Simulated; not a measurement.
# Optical response of ZnCu2SnSe4, part 2 of 2

Aim: the dielectric function of ZnCu2SnSe4, and the optical constants that follow from it.

DFT, PBE, plane-wave PAW, default files, scalar-relativistic, independent-particle optical response without local fields.

So far. Step 2 (Ground state and bands): There are states at the Fermi level within the smearing, so the occupations stay smeared and the carriers get a Drude term. The cell is left with a pressure of 0.1 GPa and forces up to 0.11 eV/Å, as it stands unrelaxed at this level.

## 3. Spectrum

With the density converged, the vertical transitions are summed over the zone.

This step: DFT, PBE, plane-wave PAW, default files, scalar-relativistic, independent-particle optical response without local fields.

Contents of input.yaml:

```yaml
crystal:
  lattice:
    - [-2.885637, 2.885637, 5.739831]
    - [2.885637, -2.885637, 5.739831]
    - [2.885637, 2.885637, -5.739831]
  atoms:
    - { symbol: Sn, position: [0.5, 0.5, 0.0] }
    - { symbol: Se, position: [0.363466, 0.889713, 0.99322] }
    - { symbol: Se, position: [0.896493, 0.370246, 0.00678] }
    - { symbol: Se, position: [0.110287, 0.103507, 0.473753] }
    - { symbol: Se, position: [0.629754, 0.636534, 0.526247] }
    - { symbol: Zn, position: [0.75, 0.25, 0.5] }
    - { symbol: Cu, position: [0.0, 0.0, 0.0] }
    - { symbol: Cu, position: [0.25, 0.75, 0.5] }
kpoints:
  mp_grid: { grid: [6, 6, 6] }
scf:
  occupations: { method: fermi_dirac, width: 0.05 }
hamiltonian:
  xc: pbe
  pseudopotentials: { kind: paw }
output:
  optics:
    e_range: [0, 14]
    de: 0.05
    sigma: 0.15
    drude_damping: 0.03
    nscf_kmesh: { grid: [6, 6, 6] }
    bands: { spectra_wanted_up_to: 14 }
```

Launch:

```bash
$ dft run input.yaml --threads 4 --pin off --max-ram 8192MiB --backend cpu --events-out ev --progress --plain --runs-dir out
```

Numbers of over 12 decimals in the logs are rounded to 6 here.

The program printed:

```text
[...]
Crystal: 8 atoms, lattice volume = 191.180 Å³
Basis set: ecut = 420 eV, 3739 PW (Γ)
Bands: 77, of which v1, the nominal top of the filled ones, is band 64 counted from 1 (63 counted from 0)
Symmetry: 4 space group operations
[...]
k-points: 36 of 216 (time reversal used)
[...]
SCF iter   1: F=—  HF=-44473.043153 eV  |F-HF|=—  |Δ(HF+E_count)|=         —  Δρ=1.32e-3  dr2=2.94e-3  ethr=1.77e-3  ⟨swp⟩=6.0  Hψ=10090  notcnv=0  defer=20
[...]
SCF iter  14: F=-44473.043465 eV  HF=-44473.043465 eV  |F-HF|=7.28e-12  |Δ(HF+E_count)|=  1.46e-11  Δρ=6.34e-8  dr2=4.91e-12  ethr=1.00e-12  ⟨swp⟩=7.4  Hψ=10907  notcnv=0
SCF 1 converged in 14 iterations: F = -44473.043465 eV  dr2 = 4.91e-12
[...]
NSCF: frozen V_eff on 36 k-points
output.optics: what the bands over the 130 summed would add to eps1, eps2 and the energy-loss function is held between a lower and an upper bound (8 Lanczos steps). eps1, eps2 and their loss function (loss_summed_bands) are given on every row as the summed bands alone make them. Along an axis, on a row where the two bounds hold the loss function to about 1 % of the greater of itself and 0.5 % of |1/eps|, its cell (loss_completed) is given, with the completed eps1 and eps2 that it is formed of (a cell that is left empty reads nan in the table and null in the record). The two bounds hold it so along every axis on all 280 rows up to 14.000 eV. [rest of the remark cut]
SCF converged after 14 iterations
Free energy (F): -44473.043465 eV
[...]
Internal energy: -44473.040966 eV  (E = F + TS)
E sigma→0 (E₀):  -44473.042216 eV
Entropy (-TS):   -0.002498 eV (-0.312 meV/atom)
Fermi energy:    8.230203 eV
[...]
--- Band table (eV; the first three rows and the last of 36) ---
  k-point 0: bands = [... 60 lower, 6.7025, 7.8817, 8.1399, 8.1399, 8.1890, 9.9252, 10.4323, 11.5606, ... 9 higher]
  k-point 1: bands = [... 60 lower, 6.8765, 7.0785, 7.8508, 8.0751, 8.8878, 10.4351, 10.9115, 11.3845, ... 9 higher]
  k-point 2: bands = [... 60 lower, 6.8899, 7.1118, 7.5072, 7.9007, 8.9448, 10.6365, 10.8352, 11.4310, ... 9 higher]
  k-point 35: bands = [... 60 lower, 7.0786, 7.0786, 7.3089, 7.3089, 9.0458, 9.9920, 9.9920, 10.2036, ... 9 higher]
```

The job ended after 7.8 min (4 threads of Intel Xeon 6975P-C (Granite Rapids), shared host; peak memory 3.1 GiB; 17 min of CPU time).

Read-outs, printed or worked out from the files:

- main peak of the optical conductivity above 1 eV, first axis: 5.866 eV
- Drude plasma energy, first axis: 0.3840 eV
- bands summed: 130
- spectra valid up to: 23.08 eV
- program's estimate of the k-sum error in Im epsilon: 0.04 %
- electrons in the f-sum: 42.86

The Im ε has structure finer than the step of the table below, so its rows give means over 0.5 eV, whole bins alone (the curve runs from 0.3 to 14 eV). Peaks (eV: height): E ∥ x or y 1.10: 15.8, 3.95: 10.4, 5.85: 9.92; E ∥ z 1.10: 13.2, 3.55: 10.7, 5.70: 11.7.

The Im ε by photon energy; means over each step:

| photon energy (eV) | E ∥ x or y | E ∥ z |
| --- | --- | --- |
| 1.0 | 12.4 | 11.0 |
| 1.5 | 7.83 | 7.38 |
| 2.0 | 4.56 | 4.78 |
| 2.5 | 5.01 | 5.77 |
| 3.0 | 6.68 | 5.63 |
| 3.5 | 7.75 | 9.53 |
| 4.0 | 9.70 | 7.94 |
| 4.5 | 7.36 | 5.34 |
| 5.0 | 7.53 | 7.20 |
| 5.5 | 8.61 | 10.8 |
| 6.0 | 9.40 | 9.70 |
| 6.5 | 7.83 | 6.79 |
| 7.0 | 5.95 | 5.82 |
| 7.5 | 5.28 | 4.89 |
| 8.0 | 4.40 | 4.90 |
| 8.5 | 3.57 | 3.95 |
| 9.0 | 3.01 | 3.27 |
| 9.5 | 2.63 | 2.78 |
| 10.0 | 2.22 | 2.18 |
| 10.5 | 1.77 | 1.77 |
| 11.0 | 1.37 | 1.44 |
| 11.5 | 1.20 | 1.17 |
| 12.0 | 1.04 | 0.997 |
| 12.5 | 0.901 | 0.917 |
| 13.0 | 0.818 | 0.870 |
| 13.5 | 0.733 | 0.765 |

The Re ε by photon energy:

| photon energy (eV) | E ∥ x or y | E ∥ z |
| --- | --- | --- |
| 0.5 | 16.5 | 15.8 |
| 1.0 | 15.5 | 14.1 |
| 1.5 | 4.93 | 5.41 |
| 2.0 | 6.82 | 7.62 |
| 2.5 | 9.24 | 7.89 |
| 3.0 | 7.21 | 7.61 |
| 3.5 | 7.69 | 7.33 |
| 4.0 | 4.39 | 3.21 |
| 4.5 | 3.44 | 4.11 |
| 5.0 | 4.14 | 5.96 |
| 5.5 | 3.38 | 4.32 |
| 6.0 | 0.444 | -1.31 |
| 6.5 | -1.65 | -1.41 |
| 7.0 | -1.56 | -1.38 |
| 7.5 | -1.23 | -1.08 |
| 8.0 | -2.20 | -1.16 |
| 8.5 | -1.79 | -2.14 |
| 9.0 | -1.73 | -1.64 |
| 9.5 | -1.68 | -1.83 |
| 10.0 | -1.59 | -1.81 |
| 10.5 | -1.44 | -1.46 |
| 11.0 | -1.23 | -1.22 |
| 11.5 | -0.953 | -1.08 |
| 12.0 | -0.762 | -0.746 |
| 12.5 | -0.598 | -0.522 |
| 13.0 | -0.431 | -0.451 |
| 13.5 | -0.300 | -0.305 |
| 14.0 | -0.181 | -0.230 |

The reflectivity at normal incidence has structure finer than the step of the table below, so its rows give means over 0.5 eV, whole bins alone (the curve runs from 0.3 to 14 eV). Peaks (eV: height): E ∥ x or y 1.05: 44.6, 3.95: 37.2, 6.60: 43.7, 7.85: 44.2, 10.90: 44.7; E ∥ z 1.05: 41.6, 3.55: 37.4, 5.95: 44.8, 8.45: 43.6, 10.00: 45.9.

Table of reflectivity at normal incidence by photon energy; means over each step:

| photon energy (eV) | E ∥ x or y (%) | E ∥ z (%) |
| --- | --- | --- |
| 1.0 | 42.7 | 40.5 |
| 1.5 | 31.4 | 30.5 |
| 2.0 | 25.1 | 26.6 |
| 2.5 | 28.6 | 28.9 |
| 3.0 | 30.2 | 28.7 |
| 3.5 | 32.3 | 35.9 |
| 4.0 | 36.1 | 32.6 |
| 4.5 | 31.0 | 25.3 |
| 5.0 | 31.2 | 30.2 |
| 5.5 | 34.3 | 38.6 |
| 6.0 | 39.9 | 43.9 |
| 6.5 | 42.9 | 41.0 |
| 7.0 | 41.1 | 39.6 |
| 7.5 | 39.4 | 37.0 |
| 8.0 | 43.5 | 38.0 |
| 8.5 | 41.5 | 42.7 |
| 9.0 | 41.3 | 40.6 |
| 9.5 | 41.2 | 42.6 |
| 10.0 | 42.4 | 44.9 |
| 10.5 | 43.6 | 43.5 |
| 11.0 | 43.6 | 42.9 |
| 11.5 | 40.1 | 43.0 |
| 12.0 | 38.1 | 38.5 |
| 12.5 | 35.8 | 33.8 |
| 13.0 | 31.9 | 31.5 |
| 13.5 | 28.4 | 28.5 |

Values under 1 per cm are given as 1. Table of absorption coefficient by photon energy:

| photon energy (eV) | E ∥ x or y (1/cm) | E ∥ z (1/cm) |
| --- | --- | --- |
| 0.500 | 35499 | 33494 |
| 1.000 | 1.7e5 | 1.5e5 |
| 1.500 | 2.1e5 | 2.0e5 |
| 2.000 | 1.6e5 | 1.6e5 |
| 2.500 | 1.8e5 | 2.5e5 |
| 3.000 | 3.4e5 | 2.7e5 |
| 3.500 | 4.5e5 | 6.0e5 |
| 4.000 | 7.5e5 | 6.6e5 |
| 4.500 | 6.8e5 | 4.7e5 |
| 5.000 | 7.5e5 | 6.4e5 |
| 5.500 | 9.4e5 | 1.1e6 |
| 6.000 | 1.3e6 | 1.4e6 |
| 6.500 | 1.5e6 | 1.3e6 |
| 7.000 | 1.4e6 | 1.4e6 |
| 7.500 | 1.4e6 | 1.3e6 |
| 8.000 | 1.5e6 | 1.4e6 |
| 8.500 | 1.5e6 | 1.6e6 |
| 9.000 | 1.5e6 | 1.5e6 |
| 9.500 | 1.5e6 | 1.5e6 |
| 10.000 | 1.5e6 | 1.5e6 |
| 10.500 | 1.5e6 | 1.5e6 |
| 11.000 | 1.4e6 | 1.4e6 |
| 11.500 | 1.3e6 | 1.3e6 |
| 12.000 | 1.2e6 | 1.2e6 |
| 12.500 | 1.2e6 | 1.1e6 |
| 13.000 | 1.1e6 | 1.1e6 |
| 13.500 | 1.0e6 | 1.0e6 |
| 14.000 | 9.8e5 | 1.0e6 |

The loss function −Im 1/ε at q → 0 by energy loss; read off at these points:

| energy loss (eV) | E ∥ x or y | E ∥ z |
| --- | --- | --- |
| 0.50 | 0.0190 | 0.0191 |
| 0.75 | 0.0207 | 0.0228 |
| 1.00 | 0.0321 | 0.0349 |
| 1.25 | 0.0685 | 0.0661 |
| 1.50 | 0.0941 | 0.0893 |
| 1.75 | 0.0912 | 0.0776 |
| 2.00 | 0.0665 | 0.0581 |
| 2.25 | 0.0603 | 0.0573 |
| 2.50 | 0.0428 | 0.0605 |
| 2.75 | 0.0577 | 0.0678 |
| 3.00 | 0.0690 | 0.0613 |
| 3.25 | 0.0623 | 0.0484 |
| 3.50 | 0.0650 | 0.0636 |
| 3.75 | 0.0655 | 0.0902 |
| 4.00 | 0.0824 | 0.109 |
| 4.25 | 0.108 | 0.132 |
| 4.50 | 0.114 | 0.121 |
| 4.75 | 0.111 | 0.0881 |
| 5.00 | 0.103 | 0.0830 |
| 5.25 | 0.103 | 0.0763 |
| 5.50 | 0.103 | 0.0786 |
| 5.75 | 0.0963 | 0.0854 |
| 6.00 | 0.106 | 0.103 |
| 6.25 | 0.113 | 0.121 |
| 6.50 | 0.121 | 0.147 |
| 6.75 | 0.143 | 0.153 |
| 7.00 | 0.156 | 0.161 |
| 7.25 | 0.169 | 0.178 |
| 7.50 | 0.182 | 0.197 |
| 7.75 | 0.162 | 0.195 |
| 8.00 | 0.184 | 0.190 |
| 8.25 | 0.206 | 0.181 |
| 8.50 | 0.223 | 0.198 |
| 8.75 | 0.228 | 0.225 |
| 9.00 | 0.251 | 0.245 |
| 9.25 | 0.265 | 0.238 |
| 9.50 | 0.269 | 0.253 |
| 9.75 | 0.289 | 0.264 |
| 10.00 | 0.297 | 0.272 |
| 10.25 | 0.313 | 0.320 |
| 10.50 | 0.340 | 0.335 |
| 10.75 | 0.359 | 0.362 |
| 11.00 | 0.404 | 0.406 |
| 11.25 | 0.478 | 0.436 |
| 11.50 | 0.511 | 0.462 |
| 11.75 | 0.566 | 0.568 |
| 12.00 | 0.626 | 0.643 |
| 12.25 | 0.683 | 0.713 |
| 12.50 | 0.774 | 0.828 |
| 12.75 | 0.873 | 0.856 |
| 13.00 | 0.958 | 0.906 |
| 13.25 | 1.04 | 0.993 |
| 13.50 | 1.18 | 1.14 |
| 13.75 | 1.30 | 1.19 |
| 14.00 | 1.25 | 1.22 |

From ε follow the optical constants at some laser and lamp lines:

| wavelength (nm) | n xy | k xy | R (%) xy | 1/α xy | n z | k z | R (%) z | 1/α z |
| --- | --- | --- | --- | --- | --- | --- | --- | --- |
| 1550 | 4.28 | 0.923 | 40.4 | 134 nm | 4.14 | 0.954 | 39.4 | 129 nm |
| 1064 | 3.48 | 2.114 | 43.3 | 40 nm | 3.48 | 1.835 | 40.6 | 46 nm |
| 532 | 2.86 | 0.687 | 25.6 | 62 nm | 2.98 | 0.907 | 28.4 | 47 nm |
| 450 | 3.13 | 1.142 | 31.8 | 31 nm | 2.90 | 1.065 | 29.0 | 34 nm |
| 405 | 2.91 | 1.095 | 29.4 | 29 nm | 2.97 | 0.882 | 28.2 | 37 nm |
| 365 | 3.05 | 1.204 | 31.6 | 24 nm | 3.36 | 1.405 | 35.9 | 21 nm |
| 308 | 2.74 | 1.844 | 37.0 | 13 nm | 2.40 | 1.620 | 32.3 | 15 nm |

A polished face would reflect 27 % of daylight and look grey (CIE x = 0.300, y = 0.314 under D65).

## 4. Summary of results

| Property | Result |
| --- | --- |
| gap on the path | 0 eV |
| main peak of the optical conductivity above 1 eV, first axis | 5.87 eV |
| Drude plasma energy, first axis | 0.384 eV |

At this level (PBE, independent particles) ZnCu2SnSe4 is a semimetal or has a tiny gap, with few carriers whose number hangs on mesh and smearing, and a Drude plasma energy of 0.4 eV; it reflects 25 % at 550 nm for E ∥ x. A polished face would reflect 27 % of daylight and look grey (CIE x = 0.300, y = 0.314 under D65). In the base run ε includes the program's bounded estimate of what the bands above those summed add. The carriers' damping of 0.03 eV is typed, not computed; at 0.8 eV the carriers give 0 % of Im ε along the first axis; the rest comes from the sum over bands, which at low energy also holds close bands and the noise of the mesh. The run has no spin polarisation; magnetic order or correlation, untested here, could change the spectrum. Spin-orbit coupling is left out although heavy atoms are present. The gap is so small that the smearing puts carriers across it; at a true gap they would be absent, and excitons are missing too. The Fermi-Dirac width of 0.05 eV acts as an electron temperature of 580 K in the carriers' term. Besides steps told in other documents, this task had 1 step that ran out of time; those not told in a step above aren't shown.

[Logs are printed without paths, hosts, clocks, repeated set-up lines and the standing remarks that a program may print on its own settings, such as how far it seeks lower states.]

[Hosts, paths, dates, database ids (printed as entryN), source tags and the programs' standing remarks are cut or masked in the printed files.]
